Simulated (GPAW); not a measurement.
Two runs on CdCl2 (R-3m).

The database entry behind the starting cell has ideal inner coordinates that were not refined, so it need not match the best structure at ambient conditions.

```
Cd Cl
1.0
     1.92500    1.11140    5.82000
    -1.92500    1.11140    5.82000
     0.00000   -2.22280    5.82000
Cd Cl
1 2
Direct
  0.00000 0.00000 0.00000
  0.25000 0.25000 0.25000
  0.75000 0.75000 0.75000
```

The cell and positions come from the Crystallography Open Database and are kept as given unless a step says otherwise.

The first (GPAW, G0W0 on LDA, PAW, 4×4×4 mesh, 116 bands, screening to 78 eV, Godby-Needs plasmon pole) moved the gap on the mesh from 3.07 eV to 5.11 eV.

Q: What gap does the second give (GPAW, one-shot PBE0 on LDA, PAW, 4×4×4 mesh, static)?

5.51 eV, that is +0.40 eV from the first. A hybrid holds a fixed share of exchange, and no screening is computed.

Wall times in the study that this comes from, which may hold more runs than are used here (GPAW, CdCl2, 3 atoms, cutoff 450 eV), all on 4 MPI ranks of Arm Neoverse V1, shared host:

| run | level | k-mesh | bands | screening cutoff | frequencies | wall time |
| --- | --- | --- | --- | --- | --- | --- |
| SCF | LDA | 8×8×8 | – | – | – | 16 s |
| states at fixed density | LDA | 4×4×4 | 261 | – | – | 25 s |
| G0W0 | LDA | 4×4×4 | 116 | 78 eV | plasmon pole | 78 s |
| hybrid levels | PBE0 on LDA | 4×4×4 | – | – | – | 3.7 s |

Each time is that of one step. Some steps read the files of earlier runs, which need not all be listed here.

[Paths, hosts, dates, memory and timing lines, banners, echoed tables and standing remarks are left out of the program output.]

[Logs are printed without paths, hosts, clocks, repeated set-up lines and the standing remarks that a program may print on its own settings, such as how far it seeks lower states.]

[Runs of the session that timed out or met a known fault of the program may be left out.]

[Hosts, paths, dates, database ids (printed as entryN), source tags and the programs' standing remarks are cut or masked in the printed files.]
